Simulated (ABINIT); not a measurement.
## Quasiparticle gap of Te2W (P6_3/mmc) in ABINIT

How does a plane-wave GW calculation on Te2W (P6_3/mmc) run from the first input to the gap?

Program: ABINIT 10.8.3. Level of theory: PBEsol and many-body steps on it, plane waves. Results are calculated unless marked as measured.

## 1. Starting point

Symmetry: P6_3/mmc, No. 194, hexagonal system. The conventional cell has a = 3.562 Å, b = 3.562 Å, c = 14.847 Å, α = 90.00°, β = 90.00°, γ = 120.00°. Nearest to Te lie 3 W at 2.73 Å. Nearest to W lie 6 Te at 2.73 Å. Farther neighbours and most contacts between anions are not listed.

Coordinates:

```cif
data_structure
_symmetry_space_group_name_H-M 'P6_3/mmc'
_symmetry_Int_Tables_number 194
_cell_length_a 3.5615
_cell_length_b 3.5615
_cell_length_c 14.8472
_cell_angle_alpha 90.000
_cell_angle_beta 90.000
_cell_angle_gamma 120.000
_cell_volume 163.10
loop_
_atom_site_label
_atom_site_type_symbol
_atom_site_symmetry_multiplicity
_atom_site_Wyckoff_symbol
_atom_site_fract_x
_atom_site_fract_y
_atom_site_fract_z
_atom_site_occupancy
Te1 Te 4 f 0.33333 0.66667 0.87082 1
W1 W 2 c 0.33333 0.66667 0.25000 1
```

The cell and positions are those that the Materials Project relaxed with its own functionals (PBE, PBE+U or r2SCAN), kept fixed. Spin-orbit coupling is left out unless a step names it.

## 2. Ground state

This step: ABINIT 10.8.3; DFT, PBEsol, plane waves, norm-conserving pseudopotentials.

The ground-state density comes first.

Contents of run.abi:

```
acell 3*1.0 Angstrom
rprim 
  3.561546647824 -0.000000000006 0.000000000000
  -1.780773323907 3.084389873782 0.000000000000
  0.000000000000 0.000000000000 14.847225700000
ntypat 2
znucl 52 74
natom 6
typat 1 1 1 1 2 2
xred 
  0.333333333333 0.666666666667 0.870815100000
  0.666666666667 0.333333333333 0.129184900000
  0.666666666667 0.333333333333 0.370815100000
  0.333333333333 0.666666666667 0.629184900000
  0.333333333333 0.666666666667 0.250000000000
  0.666666666667 0.333333333333 0.750000000000
pp_dirpath "pseudos"
pseudos "Te.upf, W.upf"
ecut 58
ngkpt 6 6 1
nshiftk 1
shiftk 0 0 0
kptopt 1
chksymbreak 0
nband 69
occopt 1
tolvrs 1e-08
nstep 60
prtwf 0
optforces 0
optstress 0
indata_prefix "in"
outdata_prefix "out"
tmpdata_prefix "tmp"
```

Started as:

```console
OMP_NUM_THREADS=1 mpirun -n 7 abinit run.abi > log
```

Numbers of over 12 decimals in the logs are rounded to 6 here.

The program printed:

```text
.Version 10.8.3 of ABINIT. v10.8.2 released Aug 2026.

 Symmetries : space group P6_3/m m c (#194); Bravais hP (primitive hexag.)
================================================================================
 Values of the parameters that define the memory need of the present run
     intxc =       0    ionmov =       0      iscf =       7    lmnmax =       8
     lnmax =       8     mgfft =     200  mpssoang =       4    mqgrid =    9619
     natom =       6  nloc_mem =       1    nspden =       1   nspinor =       1
    nsppol =       1      nsym =      24    n1xccc =    2501    ntypat =       2
    occopt =       1   xclevel =       2
-    mband =          69        mffmem =           1         mkmem =           1
       mpw =       23266          nfft =      460800          nkpt =           7
================================================================================
  Rough estimation (10% accuracy) of disk space for files :
================================================================================

--------------------------------------------------------------------------------
------------- Echo of variables that govern the present computation ------------
--------------------------------------------------------------------------------
 -outvars: echo values of preprocessed input variables --------
            acell      1.8897261259E+00  1.8897261259E+00  1.8897261259E+00 Bohr

      chksymbreak           0
             ecut      5.80000000E+01 Hartree
-          fftalg         312

              ixc     -116133
              kpt      0.00000000E+00  0.00000000E+00  0.00000000E+00
                       1.66666667E-01  0.00000000E+00  0.00000000E+00
                       3.33333333E-01  0.00000000E+00  0.00000000E+00
                       5.00000000E-01  0.00000000E+00  0.00000000E+00
                       1.66666667E-01  1.66666667E-01  0.00000000E+00
                       3.33333333E-01  1.66666667E-01  0.00000000E+00
                       3.33333333E-01  3.33333333E-01  0.00000000E+00
         kptrlatt        6    0    0      0    6    0      0    0    1
          kptrlen      2.80571903E+01
P           mkmem           1
            natom           6
            nband          69
            ngfft          48      48     200
             nkpt           7
            nstep          60
             nsym          24
           ntypat           2
              occ      2.000000  2.000000  2.000000  2.000000  2.000000  2.000000
                       2.000000  2.000000  2.000000  2.000000  2.000000  2.000000
                       2.000000  2.000000  2.000000  2.000000  2.000000  2.000000
                       2.000000  2.000000  2.000000  2.000000  2.000000  2.000000
                       2.000000  2.000000  2.000000  2.000000  2.000000  2.000000
                       2.000000  2.000000  2.000000  2.000000  2.000000  2.000000
                       2.000000  2.000000  2.000000  2.000000  2.000000  2.000000
                       2.000000  2.000000  2.000000  2.000000  2.000000  2.000000
                       2.000000  2.000000  2.000000  2.000000  2.000000  2.000000
                       2.000000  2.000000  2.000000  2.000000  2.000000  2.000000
                       2.000000  2.000000  0.000000  0.000000  0.000000  0.000000
                       0.000000  0.000000  0.000000
        optforces           0
        optstress           0
            prtwf           0
            rprim      3.5615466478E+00 -6.0000000000E-12  0.0000000000E+00
                      -1.7807733239E+00  3.0843898738E+00  0.0000000000E+00
                       0.0000000000E+00  0.0000000000E+00  1.4847225700E+01
          spgroup         194

           tolvrs      1.00000000E-08

             xred      3.3333333333E-01  6.6666666667E-01  8.7081510000E-01
                       6.6666666667E-01  3.3333333333E-01  1.2918490000E-01
[...]
znucl       52.00000   74.00000

================================================================================

 chkinp: Checking input parameters for consistency.

================================================================================
== DATASET  1 ==================================================================
-   mpi_nproc: 7, omp_nthreads: 1 (-1 if OMP is not activated)

--- !DatasetInfo
iteration_state: {dtset: 1, }
dimensions: {natom: 6, nkpt: 7, mband: 69, nsppol: 1, nspinor: 1, nspden: 1, mpw: 23266, }
cutoff_energies: {ecut:  58.0, pawecutdg:  -1.0, }
electrons: {nelect:   1.24000000E+02, charge:   0.00000000E+00, occopt:   1.00000000E+00, tsmear:   1.00000000E-02, }

 Real(R)+Recip(G) space primitive vectors, cartesian coordinates (Bohr,Bohr^-1):
 R(1)=  6.7303477  0.0000000  0.0000000  G(1)=  0.1485807  0.0857831  0.0000000
 R(2)= -3.3651739  5.8286521  0.0000000  G(2)=  0.0000000  0.1715663  0.0000000
 R(3)=  0.0000000  0.0000000 28.0571903  G(3)=  0.0000000  0.0000000  0.0356415
 Unit cell volume ucvol=  1.1006515E+03 bohr^3
 Angles (23,13,12)=  9.00000000E+01  9.00000000E+01  1.20000000E+02 degrees

 getcut: wavevector=  0.0000  0.0000  0.0000  ngfft=  48  48 200
         ecut(hartree)=     58.000   => boxcut(ratio)=   2.07925

--- Pseudopotential description ------------------------------------------------
- Te Generated using ONCVPSP code by D. R. Hamann
[...]
--- l  ekb(1:nproj) -->
[...]
pspatm: atomic psp has been read  and splines computed

- W Generated using ONCVPSP code by D. R. Hamann
- 74.00000  14.00000  180301                  znucl, zion, pspdat
12 -116133 3 -1 1396                          pspcod,pspxc,lmax,lloc,mmax
     nproj     2     2     2     2
  pspatm : epsatm=   11.51367016
         --- l  ekb(1:nproj) -->
[...]
pspatm: atomic psp has been read  and splines computed

   1.73774247E+04                                ecore*ucvol(ha*bohr**3)
--------------------------------------------------------------------------------

_setup2: Arith. and geom. avg. npw (full set) are   23220.861   23220.833

================================================================================

--- !BeginCycle
iteration_state: {dtset: 1, }
solver: {iscf: 7, nstep: 60, nline: 4, wfoptalg: 0, }
tolerances: {tolvrs: 1.00E-08, }

     iter   Etot(hartree)      deltaE(h)  residm     vres2
 ETOT  1  -1272.4112376071    -1.272E+03 1.494E+00 1.409E+03
 ETOT  2  -1275.3379421470    -2.927E+00 1.096E-01 9.822E+02
 ETOT  3  -1275.3602440239    -2.230E-02 8.900E-02 4.931E+01
 ETOT  4  -1275.3583507240     1.893E-03 1.603E-02 2.048E+02
 ETOT  5  -1275.3627241834    -4.373E-03 5.439E-03 2.187E+00
 ETOT  6  -1275.3628513463    -1.272E-04 2.309E-03 2.161E-01
 ETOT  7  -1275.3628593328    -7.987E-06 8.278E-04 5.433E-03
 ETOT  8  -1275.3628594766    -1.438E-07 1.164E-03 6.539E-04
 ETOT  9  -1275.3628594974    -2.083E-08 5.889E-04 3.865E-06
 ETOT 10  -1275.3628594976    -2.049E-10 7.215E-04 4.302E-07
 ETOT 11  -1275.3628594978    -2.146E-10 5.346E-04 7.182E-08
 ETOT 12  -1275.3628594979    -2.160E-11 4.370E-04 6.268E-09

 At SCF step   12       vres2   =  6.27E-09 < tolvrs=  1.00E-08 =>converged.

--- !ResultsGS
iteration_state: {dtset: 1, }
comment   : Summary of ground state results
lattice_vectors:
- [  6.7303477,  -0.0000000,   0.0000000, ]
- [ -3.3651739,   5.8286521,   0.0000000, ]
- [  0.0000000,   0.0000000,  28.0571903, ]
lattice_lengths: [   6.73035,    6.73035,   28.05719, ]
lattice_angles: [ 90.000,  90.000, 120.000, ] # degrees, (23, 13, 12)
lattice_volume:   1.1006515E+03
convergence: {deltae: -2.160E-11, res2:  6.268E-09, residm:  4.370E-04, diffor:  0.000E+00, }
etotal    :  -1.27536286E+03
entropy   :   0.00000000E+00
fermie    :   3.34608791E-01
cartesian_stress_tensor: null
pressure_GPa: null
xred      :
- [  3.3333E-01,   6.6667E-01,   8.7082E-01, Te]
- [  6.6667E-01,   3.3333E-01,   1.2918E-01, Te]
- [  6.6667E-01,   3.3333E-01,   3.7082E-01, Te]
- [  3.3333E-01,   6.6667E-01,   6.2918E-01, Te]
- [  3.3333E-01,   6.6667E-01,   2.5000E-01,  W]
- [  6.6667E-01,   3.3333E-01,   7.5000E-01,  W]
cartesian_forces: null
force_length_stats: {min: null, max: null, mean: null, }

 Integrated electronic density in atomic spheres:
 ------------------------------------------------
 Atom  Sphere_radius  Integrated_density
[...]
================================================================================

 ----iterations are completed or convergence reached----

 Mean square residual over all n,k,spin=   22.968E-07; max=  43.699E-05
 reduced coordinates (array xred) for    6 atoms
[...]
0.666666666667      0.333333333333      0.129184900000
       0.666666666667      0.333333333333      0.370815100000
       0.333333333333      0.666666666667      0.629184900000
       0.333333333333      0.666666666667      0.250000000000
       0.666666666667      0.333333333333      0.750000000000
 rms dE/dt=  0.0000E+00; max dE/dt=  0.0000E+00; dE/dt below (all hartree)
    1       0.000000000000      0.000000000000      0.000000000000
    2       0.000000000000      0.000000000000      0.000000000000
    3       0.000000000000      0.000000000000      0.000000000000
    4       0.000000000000      0.000000000000      0.000000000000
    5       0.000000000000      0.000000000000      0.000000000000
    6       0.000000000000      0.000000000000      0.000000000000

 cartesian coordinates (angstrom) at end:
    1      3.33e-12     2.056260    12.929188
    2      1.780773     1.028130     1.918037
    3      1.780773     1.028130     5.505575
    4      3.33e-12     2.056260     9.341650
    5      3.33e-12     2.056260     3.711806
    6      1.780773     1.028130    11.135419
 length scales=  1.889726125908  1.889726125908  1.889726125908 bohr
              =  1.000000000000  1.000000000000  1.000000000000 angstroms
 prteigrs : about to open file out_EIG
 Fermi (or HOMO) energy (hartree) =   0.33461   Average Vxc (hartree)=  -0.39700
 Eigenvalues (hartree) for nkpt=   7  k points:
 kpt#   1, nband= 69, wtk=  0.02778, kpt=  0.0000  0.0000  0.0000 (reduced coord)
  -5.51115   -5.51115   -5.51115   -5.51115   -3.67792   -3.67792   -3.67792   -3.67792
  -3.67792   -3.67792   -3.67792   -3.67792   -3.67575   -3.67575   -3.67575   -3.67574
  -2.38503   -2.38503   -1.06929   -1.06929   -1.06872   -1.06872   -1.06872   -1.06872
  -1.01039   -1.01039   -1.01039   -1.01039   -1.00996   -1.00996   -1.00996   -1.00996
  -1.00841   -1.00841   -1.00840   -1.00840   -1.00812   -1.00811   -1.00798   -1.00798
  -1.00797   -1.00797   -1.00775   -1.00773   -0.14927   -0.14500   -0.10646   -0.09844
   0.11312    0.14019    0.23166    0.26274    0.26274    0.26299    0.26299    0.29685
   0.29685    0.29749    0.29749    0.30019    0.30341    0.33169    0.44330    0.44335
   0.44506    0.44693    0.45272    0.45537    0.45700
 prteigrs : prtvol=0 or 1, do not print more k-points.

--- !EnergyTerms
iteration_state     : {dtset: 1, }
comment             : Components of total free energy in Hartree
kinetic             :  4.18891148143222E+02
hartree             :  4.43990085664167E+02
xc                  : -1.79465418253633E+02
Ewald energy        : -6.18127694603474E+02
psp_core            :  1.57883082141532E+01
local_psp           : -1.32007145633591E+03
non_local_psp       : -3.63678323263771E+01
total_energy        : -1.27536285949786E+03
total_energy_eV     : -3.47043913735750E+04
band_energy         : -1.89187832363169E+02

== END DATASET(S) ==============================================================
================================================================================

 -outvars: echo values of variables after computation  --------
           etotal     -1.2753628595E+03
            nband          69
             nkpt           7
          spgroup         194
 [... the other variables as echoed above ...]

 Calculation completed.
```

Elapsed: 1.9 min, on 7 MPI ranks of Arm Neoverse V1, shared host; peak memory 1.4 GiB.

This step gave:

```yaml
total_energy: -34704.3914 eV
gap: 0.9402 eV
k_of_the_valence_top: 0.3333, 0.3333, 0
k_of_the_conduction_bottom: 0.3333, 0.3333, 0
least_direct_gap: 0.9402 eV
```

The gap is direct, at (0.333, 0.333, 0.000).

## 3. Empty states on the mesh, 3×3×1 mesh, 286 bands

The sums over transitions need many empty states on a uniform mesh; this step solves for them.

run.abi: that of step 2 with these lines changed.

```diff
@@ -19,3 +19,3 @@
 ecut 58
-ngkpt 6 6 1
+ngkpt 3 3 1
 nshiftk 1
@@ -24,9 +24,10 @@
 chksymbreak 0
-nband 69
-occopt 1
-tolvrs 1e-08
+iscf -2
+irdden 1
+istwfk *1
+nband 286
+nbdbuf 26
+tolwfr 1e-09
 nstep 60
-prtwf 0
-optforces 0
-optstress 0
+prtvol 0
 indata_prefix "in"
```

Started as:

```console
OMP_NUM_THREADS=2 mpirun -n 3 abinit run.abi > log
```

The program printed:

```text
.Version 10.8.3 of ABINIT. v10.8.2 released Aug 2026.

 Symmetries : space group P6_3/m m c (#194); Bravais hP (primitive hexag.)
[... echo of the input left out ...]
== DATASET  1 ==================================================================
-   mpi_nproc: 3, omp_nthreads: 2 (-1 if OMP is not activated)

--- !DatasetInfo
iteration_state: {dtset: 1, }
dimensions: {natom: 6, nkpt: 3, mband: 286, nsppol: 1, nspinor: 1, nspden: 1, mpw: 23257, }
cutoff_energies: {ecut:  58.0, pawecutdg:  -1.0, }
electrons: {nelect:   1.24000000E+02, charge:   0.00000000E+00, occopt:   1.00000000E+00, tsmear:   1.00000000E-02, }

 Real(R)+Recip(G) space primitive vectors, cartesian coordinates (Bohr,Bohr^-1):
 R(1)=  6.7303477  0.0000000  0.0000000  G(1)=  0.1485807  0.0857831  0.0000000
 R(2)= -3.3651739  5.8286521  0.0000000  G(2)=  0.0000000  0.1715663  0.0000000
 R(3)=  0.0000000  0.0000000 28.0571903  G(3)=  0.0000000  0.0000000  0.0356415
 Unit cell volume ucvol=  1.1006515E+03 bohr^3
 Angles (23,13,12)=  9.00000000E+01  9.00000000E+01  1.20000000E+02 degrees

 getcut: wavevector=  0.0000  0.0000  0.0000  ngfft=  48  48 200
         ecut(hartree)=     58.000   => boxcut(ratio)=   2.07925

--- Pseudopotential description ------------------------------------------------
- Te Generated using ONCVPSP code by D. R. Hamann
- 52.00000  24.00000  180301                  znucl, zion, pspdat
12 -116133 2 -1 1294                          pspcod,pspxc,lmax,lloc,mmax
     nproj     2     2     2     0
  pspatm : epsatm=   29.27829527
         --- l  ekb(1:nproj) -->
             0    9.086340   -0.385570
             1    3.231188   -0.744273
             2   -3.392387   -0.991519
 pspatm: atomic psp has been read  and splines computed

- W Generated using ONCVPSP code by D. R. Hamann
- 74.00000  14.00000  180301                  znucl, zion, pspdat
12 -116133 3 -1 1396                          pspcod,pspxc,lmax,lloc,mmax
     nproj     2     2     2     2
  pspatm : epsatm=   11.51367016
         --- l  ekb(1:nproj) -->
[...]
pspatm: atomic psp has been read  and splines computed

--------------------------------------------------------------------------------

================================================================================
 prteigrs : about to open file out_EIG
 Non-SCF case, kpt    1 (  0.00000  0.00000  0.00000), residuals and eigenvalues=
  4.61E-10  4.43E-10  4.55E-10  3.81E-10  3.80E-10  8.30E-10  3.59E-10  7.84E-10
  2.81E-10  4.24E-10  2.84E-10  8.84E-10  2.23E-10  4.09E-10  3.25E-10  2.12E-10
  4.81E-10  5.55E-10  1.65E-10  1.21E-10  1.02E-10  1.84E-10  1.09E-10  1.16E-10
[...]
6.96E-06  5.70E-05  9.89E-05  9.40E-05  2.60E-03  2.14E-04
 -5.5111E+00 -5.5111E+00 -5.5111E+00 -5.5111E+00 -3.6779E+00 -3.6779E+00
 -3.6779E+00 -3.6779E+00 -3.6779E+00 -3.6779E+00 -3.6779E+00 -3.6779E+00
[...]
2.5100E+00  2.5144E+00  2.5277E+00  2.5279E+00  2.5352E+00  2.5357E+00
  2.5360E+00  2.5393E+00  2.5439E+00  2.5710E+00
 prteigrs : prtvol=0 or 1, do not print more k-points.

--- !ResultsGS
iteration_state: {dtset: 1, }
comment   : Summary of ground state results
lattice_vectors:
- [  6.7303477,  -0.0000000,   0.0000000, ]
- [ -3.3651739,   5.8286521,   0.0000000, ]
- [  0.0000000,   0.0000000,  28.0571903, ]
lattice_lengths: [   6.73035,    6.73035,   28.05719, ]
lattice_angles: [ 90.000,  90.000, 120.000, ] # degrees, (23, 13, 12)
lattice_volume:   1.1006515E+03
convergence: {deltae:  0.000E+00, res2:  0.000E+00, residm:  9.994E-10, diffor:  0.000E+00, }
etotal    :  -1.27536286E+03
entropy   :   0.00000000E+00
fermie    :   3.34608791E-01
cartesian_stress_tensor: null
pressure_GPa: null
xred      :
- [  3.3333E-01,   6.6667E-01,   8.7082E-01, Te]
- [  6.6667E-01,   3.3333E-01,   1.2918E-01, Te]
- [  6.6667E-01,   3.3333E-01,   3.7082E-01, Te]
- [  3.3333E-01,   6.6667E-01,   6.2918E-01, Te]
- [  3.3333E-01,   6.6667E-01,   2.5000E-01,  W]
- [  6.6667E-01,   3.3333E-01,   7.5000E-01,  W]
cartesian_forces: null
force_length_stats: {min: null, max: null, mean: null, }

 Integrated electronic density in atomic spheres:
 ------------------------------------------------
 Atom  Sphere_radius  Integrated_density
[...]
================================================================================

 ----iterations are completed or convergence reached----

 Mean square residual over all n,k,spin=   40.305E-11; max=  99.936E-11
 reduced coordinates (array xred) for    6 atoms
[...]
0.333333333333      0.666666666667      0.250000000000
       0.666666666667      0.333333333333      0.750000000000

 cartesian coordinates (angstrom) at end:
    1      3.33e-12     2.056260    12.929188
    2      1.780773     1.028130     1.918037
    3      1.780773     1.028130     5.505575
    4      3.33e-12     2.056260     9.341650
    5      3.33e-12     2.056260     3.711806
    6      1.780773     1.028130    11.135419
 length scales=  1.889726125908  1.889726125908  1.889726125908 bohr
              =  1.000000000000  1.000000000000  1.000000000000 angstroms
 prteigrs : about to open file out_EIG
 Eigenvalues (hartree) for nkpt=   3  k points:
 kpt#   1, nband=286, wtk=  0.11111, kpt=  0.0000  0.0000  0.0000 (reduced coord)
[...]
2.41010    2.41668    2.42746    2.42803    2.43933    2.43933    2.47401    2.47402
   2.47735    2.49270    2.49275    2.49494    2.51004    2.51440    2.52769    2.52788
   2.53519    2.53569    2.53601    2.53930    2.54386    2.57097
 prteigrs : prtvol=0 or 1, do not print more k-points.

== END DATASET(S) ==============================================================
================================================================================

 -outvars: echo values of variables after computation  --------
            nband         286
             nkpt           3
          spgroup         194
 [... the other variables as echoed above ...]

 Calculation completed.
```

It took 4.6 min on 3 MPI ranks; peak memory 0.74 GiB.

This step gave:

| Item | Value |
| --- | --- |
| gap | 0.9402 eV |
| k of the valence top | 0.3333, 0.3333, 0 |
| k of the conduction bottom | 0.3333, 0.3333, 0 |
| least direct gap | 0.9402 eV |
| k points computed | 3 |
| lowest point of the top converged band, above the valence top | 55.3376 eV |

On this mesh the gap is 0.940 eV.

[end of part 1 of 2]

[Paths, hosts, dates, memory and timing lines, banners, echoed tables and standing remarks are left out of the program output.]

[Logs are printed without paths, hosts, clocks, repeated set-up lines and the standing remarks that a program may print on its own settings, such as how far it seeks lower states.]

[Runs of the session that timed out or met a known fault of the program may be left out.]

[Hosts, paths, dates, database ids (printed as entryN), source tags and the programs' standing remarks are cut or masked in the printed files.]

[G0W0 gaps are taken among the corrected bands and points alone; a level outside them can change the order at an edge.]

[Where the unnamed code stands beside ABINIT at settings called matched, ABINIT's density can come from a denser mesh and the files from another edition; pairs whose starting gaps differed by over 0.03 eV were left out, so agreement reads better than it is.]
